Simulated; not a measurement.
# Cu_Si (+1) in a 54-atom cell of SiC (F-43m), part 2 of 2

One charge state (+1) of a substitutional impurity in SiC (F-43m), run in a cell of 54 host atoms with 1 Si taken out and 1 Cu put in.

Plane-wave PAW DFT, r2SCAN; relaxation and single points of a defect supercell at fixed charge in a uniform background.

So far: The structure; Geometry, r2SCAN.

### Step 3. Single point

Level of this step: plane-wave PAW DFT, r2SCAN; single point of a charged defect supercell on the structure relaxed with r2SCAN; PAW set soft_1.

This run also reports how far each state near the gap is spread, and the spin density at the nuclei.

qp1_M2.point/input.yaml reads:

```yaml
crystal:
  checkpoint: "../qp1_M2.relax.run"
  host: checkpoint
total_charge: 1
basis:
  ecutwfc: 500
  xc_grid: 2
hamiltonian:
  xc: r2scan
  pseudopotentials: { kind: paw, paw: { folder: soft_1 } }
kpoints:
  mp_grid: { grid: [2, 2, 2], shift: [0.5, 0.5, 0.5] }
magnetization:
  spin_polarized: true
  initial_magnetization: 2
  spin_locking: { lock_magnetization: hard }
scf:
  occupations: { method: fixed }
  max_iter: 60
output:
  forces: true
  eigenvalues: true
  charged_corrections:
    epsilon: 7.06
    static_epsilon: 10.43
    defect_position: [0.333333, 0.666667, 0.666667]
  eigenstates: { localisation: true }
  populations: true
  efg: {}
checkpoint:
  read: "../qp1_M2.relax.run"
  write: "../qp1_M2.point.run"
  compress: false
  write_wavefunctions: false
  write_every: 100000
```

The run is started by

```bash
> dft run input.yaml --threads 4 --pin off --max-ram 7536MiB --backend cpu --events-out ev --progress --plain --runs-dir out
```

Numbers of over 12 decimals in the logs are rounded to 6 here.

Log:

```text
[...]
crystal.checkpoint: the structure is that of <dir>, a `relax` run, at its step 6: its result, under r2scan at a charge of 1 e; 54 atoms read, 0 with a starting moment; crystal.structure_sha256 for this input is
[...]
Crystal: 54 atoms, lattice volume = 558.142 Å³
Basis set: ecut = 500 eV, 14163 PW (Γ), exchange–correlation on 144×144×144 points (8 copies of the dense FFT grid, shifted against one another)
Bands: 170, of which v1, the nominal top of the filled ones, is band 115 counted from 1 (114 counted from 0)
Symmetry: 1 space group operations
[...]
k-points: 4 of 8 (time reversal used)
[...]
Stability of the state it starts from, as read at its close in the collinear treatment: not read, because the mixer in use, unlike msr1, does not test its closes by its own steps (another_mixer); its run was given moments
Starting moments: Σ|m| = 2 μB on 54 of 54 sites; this step starts from the density that it was given
[...]
SCF iter   1: F=—  HF=-30062.572817 eV  |F-HF|=—  |Δ(HF+E_count)|=         —  Δρ=1.68e-6 (↑1.63e-6 ↓1.68e-6)  dr2=4.73e-8  dr2_τ=1.73e-10  dr2_m=1.17e-10  M=2.000 μB ∫|m|=2.160 μB  β_m=1.20  ethr=6.51e-11  ⟨swp⟩=3.0  Hψ=3202  notcnv=0
[...]
SCF iter   2: F=-30062.572817 eV  HF=-30062.572817 eV  |F-HF|=5.36e-9  |Δ(HF+E_count)|=   6.60e-9  Δρ=1.29e-6 (↑1.27e-6 ↓1.29e-6)  dr2=2.73e-8  dr2_τ=1.00e-10  dr2_m=4.51e-11  M=2.000 μB ∫|m|=2.160 μB  ethr=2.06e-11  ⟨swp⟩=3.0  Hψ=2353  notcnv=0
SCF 1 converged in 2 iterations: F = -30062.572817 eV  dr2 = 2.73e-8
[...]
this state was not tested for a lower state beside it, because the mixer in use, unlike msr1, does not test its closes by its own steps (another_mixer; see scf.mixing.algorithm and scf.lower_state_search)
SCF converged after 2 iterations
Magnetization: 2.0000 μB (116.0000 up, 114.0000 down)
Absolute magnetization: 2.1681 μB (∫|ρ↑−ρ↓|, with the PAW one-centre terms)
[...]
Per-site moments (μB) at R_I (Å): [(6.339816674045519e-5, 0.777350), (-0.000555968, 0.776252), (0.000200933, 0.777483), [... 51 left out ...]
Free energy (F): -30062.572817 eV
[...]
Internal energy: -30062.572817 eV  (E = F + TS)
E sigma→0 (E₀):  -30062.572817 eV
Fermi energy:    9.685300 (↑ 9.838960, ↓ 9.185649) eV
[...]
--- Forces (eV/Å), atoms counted from 1 ---
  atom   1  Si     0.00013180     0.00015825    -0.00030550
  atom   2  C     -0.00008561    -0.00023352     0.00041484
  [... 2 atoms left out ...]
  atom   5  Si     0.00070633     0.00060708     0.00012105
  [... 12 atoms left out ...]
  atom  18  C      0.00065412    -0.00008196    -0.00024752
  [... 6 atoms left out ...]
  atom  25  Si     0.00044041     0.00024617    -0.00001309
  [... 4 atoms left out ...]
  atom  30  C     -0.00043460     0.00055629     0.00053824
  [... 3 atoms left out ...]
  atom  34  C     -0.00003622     0.00156527    -0.00164934
  atom  35  Cu    -0.00106222    -0.00007761     0.00143504
  atom  36  C     -0.00071939    -0.00033819    -0.00137646
  [... 10 atoms left out ...]
  atom  47  Si     0.00068019     0.00087357    -0.00020467
  [... 3 atoms left out ...]
  atom  51  Si     0.00007638    -0.00038868     0.00075706
  [... 1 atom left out ...]
  atom  53  Si     0.00054884     0.00112100     0.00056850
  [... 1 atom left out ...]
  max |Σ_I F_I| component: 4.12e-3 eV/Å
--- PAW observables at the nuclei: V_zz in 10²¹ V/m², potentials from the cell's mean, atoms counted from 1 ---
  [... 8 lines on atoms farther from the defect left out ...]
  atom   5  Si V_zz =    +1.385872   η = 0.1218   by run symmetry: allowed
            electrostatic potential = -1361.490198 V   contact ρ = 12850.900630 e/Å³   contact ρ_s (e/Å³): all electrons +0.011205, valence +0.013293
  [... 24 lines on atoms farther from the defect left out ...]
  atom  18  C  V_zz =    +3.509917   η = 0.0672   by run symmetry: allowed
[...]
atom  25  Si V_zz =    +1.152125   η = 0.0312   by run symmetry: allowed
[...]
atom  30  C  V_zz =    +3.552590   η = 0.0631   by run symmetry: allowed
[...]
atom  34  C  V_zz =    +2.811263   η = 0.1332   by run symmetry: allowed
[...]
atom  35  Cu V_zz =    -4.534631   η = 0.6211   by run symmetry: allowed
[...]
atom  36  C  V_zz =    +1.764331   η = 0.0950   by run symmetry: allowed
[...]
atom  47  Si V_zz =    +1.388435   η = 0.1254   by run symmetry: allowed
[...]
atom  51  Si V_zz =    +1.100310   η = 0.0731   by run symmetry: allowed
[...]
atom  53  Si V_zz =    +0.923031   η = 0.1895   by run symmetry: allowed
[...]
--- Charged-cell corrections in eV (Makov–Payne, q = +1.000 e, ε = 7.060 of the electrons, 10.430 with the ions) ---
[...]
E_corr1          = +0.357746  (monopole, q²α_M/2εL)
  F Makov-Payne    = n/a  (the rows are of the electrons' constant alone; dft place-levels tells what screens the charge)
[...]
--- Band table (eV; the first three rows and the last of 8) ---
[...]
[... further k-points left out ...]
--- Löwdin populations: 54 sites ---
  site symbol       q [e]    m [muB]
     0     Si      2.9305    -0.0001
     1      C      4.9575    -0.0008
  [... 2 atoms left out ...]
     4     Si      2.9529    -0.0026
  [... 12 atoms left out ...]
    17      C      4.8665     0.2648
  [... 6 atoms left out ...]
    24     Si      2.9483    -0.0029
  [... 4 atoms left out ...]
    29      C      4.8649     0.2587
  [... 3 atoms left out ...]
    33      C      4.8912     0.3583
    34     Cu     17.9236     0.3014
    35      C      4.9317     0.5038
  [... 10 atoms left out ...]
    46     Si      2.9529    -0.0024
  [... 3 atoms left out ...]
    50     Si      2.9494    -0.0064
  [... 1 atom left out ...]
    52     Si      2.9464    -0.0120
  [... 1 atom left out ...]
  spilling = 0.009569 (of n_electrons = 230.000000)
```

Wall time 46 s (4 threads of Arm Neoverse V2, shared host); peak memory 2.9 GiB; 3 min of CPU time.

From eigenstates.tsv, first k-point; energies on the run's zero. The participation number counts the atoms that a state is spread over, of 54; bands count from 0.

```
spin  band  energy (eV)  occupation  participation  largest share on  share
down   108        8.569        1.00           37.3               C22   0.04
down   109        8.618        1.00           34.3               C10   0.06
down   110        8.759        1.00           36.0               C36   0.06
down   111        8.760        1.00           36.2               C36   0.06
down   112        9.184        1.00           33.1               C10   0.05
down   113        9.186        1.00           33.2               C10   0.05
down   114       10.182        0.00            6.5               C36   0.29
down   115       10.366        0.00            7.5               C30   0.21
down   116       10.465        0.00            7.0               C34   0.28
down   117       12.445        0.00           48.9               Si9   0.03
down   118       12.468        0.00           48.5               Si9   0.03
  up   110        8.706        1.00           36.1               C12   0.05
  up   111        8.711        1.00           36.0               C36   0.05
  up   112        9.118        1.00           32.0               C10   0.06
  up   113        9.128        1.00           32.0               C10   0.06
  up   114        9.308        1.00            8.0               C36   0.26
  up   115        9.839        1.00            9.7               C34   0.23
  up   116        9.905        0.00            9.3               C30   0.19
  up   117       12.405        0.00           49.1               Si9   0.03
  up   118       12.450        0.00           48.6               Si9   0.03
  up   119       12.451        0.00           48.7               Si9   0.03
  up   120       13.186        0.00           46.7              Si29   0.03
```

Under r2SCAN at the first k-point of a 2×2×2 shifted mesh, the highest filled state is spin up, spread over 10 of 54 atoms, and the lowest empty one, 0.07 eV above it, is spin up, spread over 9 of 54 atoms.

Löwdin populations of the atoms near the centre, and their excess over far atoms of the same element, which can also hold differences between inequivalent host sites (the log counts sites from 0):

```
atom  distance from the centre (Å)  electrons  excess
Cu35                          0.02     17.924       -
 C30                          1.99      4.865  -0.080
 C34                          1.99      4.891  -0.053
 C18                          2.00      4.866  -0.078
 C36                          2.00      4.932  -0.013
Si47                          3.08      2.953   0.021
Si25                          3.09      2.948   0.016
Si51                          3.09      2.949   0.018
```

The largest moments in the atoms' spheres: Cu35 0.38, C36 0.26, C34 0.19, C18 0.14, C30 0.14, C32 0.05 μB.

Contact couplings A = (2/3) μ0 ge μB gN μN ρs / (2S h), for each element's most abundant magnetic isotope:

```
atom  isotope  distance from the centre (Å)  contact spin density (e/Å³)  A (MHz)
Cu35     63Cu                          0.02                       -0.907    -79.7
 C36      13C                          2.00                        0.518     43.2
 C34      13C                          1.99                        0.394     32.8
 C18      13C                          2.00                        0.324     27.0
 C30      13C                          1.99                        0.319     26.6
 C32      13C                          4.75                        0.192     16.0
 C54      13C                          4.75                        0.182     15.1
 C24      13C                          4.75                        0.181     15.1
 C50      13C                          4.75                        0.142     11.8
 C20      13C                          4.75                        0.140     11.7
```

From the caveats of place-levels on the r2SCAN run of this state at a 2×2×2 shifted mesh, each cut to its opening words:

- charge +1 (2 μB): it parts from the run at its places by a charge that spreads by about 1.3 Å along one vector (1.3 Å or more is wide), by its potential at epsilon 7.06, taken [...]
- charge +1 (2 μB): its alignment with the host at atomic sites is doubtful: the mean over the far sites moves by -0.1756 eV from their farther parts to their nearer, more than [...]
- charge +1 (2 μB): filled levels lie above empty ones at the fixed electron count
- charge +1 (2 μB): flagged: stability check not made

### Step 4. What came out

| Item | Value |
| --- | --- |
| charge | +1 |
| total moment | 2.00 μB, locked in the input |
| energy over the lowest state of this charge, uncorrected | 0.20 eV |
| energy gained in the first finished relaxation of this state as set up | 2.17 eV, from the randomly displaced start |
| largest displacement from the ideal sites | 0.11 Å |
| neighbours of Cu35 | C 1.98, C 2.00, C 2.00, C 2.00, Si 3.07, Si 3.08, Si 3.08, Si 3.08, Si 3.08, Si 3.08, Si 3.08, Si 3.09, Si 3.09, Si 3.10 Å |
| correction by place-levels, image charge and alignment (r2SCAN) | 0.20 eV |
| move of Cu35 off its site | 0.02 Å |
| highest filled state at the first k-point | spin up, spread over 10 of 54 atoms |
| lowest empty state at the first k-point | 0.07 eV above it, spin up, spread over 9 of 54 atoms |
| largest moment in an atom's sphere | 0.38 μB on Cu35 |
| largest contact hyperfine coupling | -80 MHz (63Cu, Cu35) |

**Reading.** At charge +1 the cell relaxes by 2.17 eV from its start (a figure that depends in part on that start) in its first finished relaxation; after the last one (r2SCAN) atoms stand up to 0.11 Å from the ideal sites; at the first k-point the highest filled state is spread over 10 of 54 atoms and the lowest empty one lies 0.07 eV above it. place-levels (r2SCAN) holds charge +1 at 0 μB (lowest) and 2 μB (0.22 eV over the lowest), and puts (+1/0) at 0.35 eV above the valence top, with a gap of 1.71 eV. Another run of this charge, with another spin or start, lies 0.20 eV lower under r2SCAN at a 2×2×2 shifted mesh, so this is not the ground state. The energy fell by 2.171 eV from the randomly displaced start; against the sites as typed, C36 ends farthest off, by 0.11 Å, once the mean shift is taken out. Limits: r2SCAN makes the gap too small and tends to spread out bound carriers.

[Logs are printed without paths, hosts, clocks, repeated set-up lines and the standing remarks that a program may print on its own settings, such as how far it seeks lower states.]

[Hosts, paths, dates, database ids (printed as entryN), source tags and the programs' standing remarks are cut or masked in the printed files.]

[A defect's name tells the site on which it was built; relaxed atoms can leave that site.]

[For some hosts the program warned that the k-mesh of the response run may be too coarse for force constants and the static dielectric constant; such warnings are not shown here.]
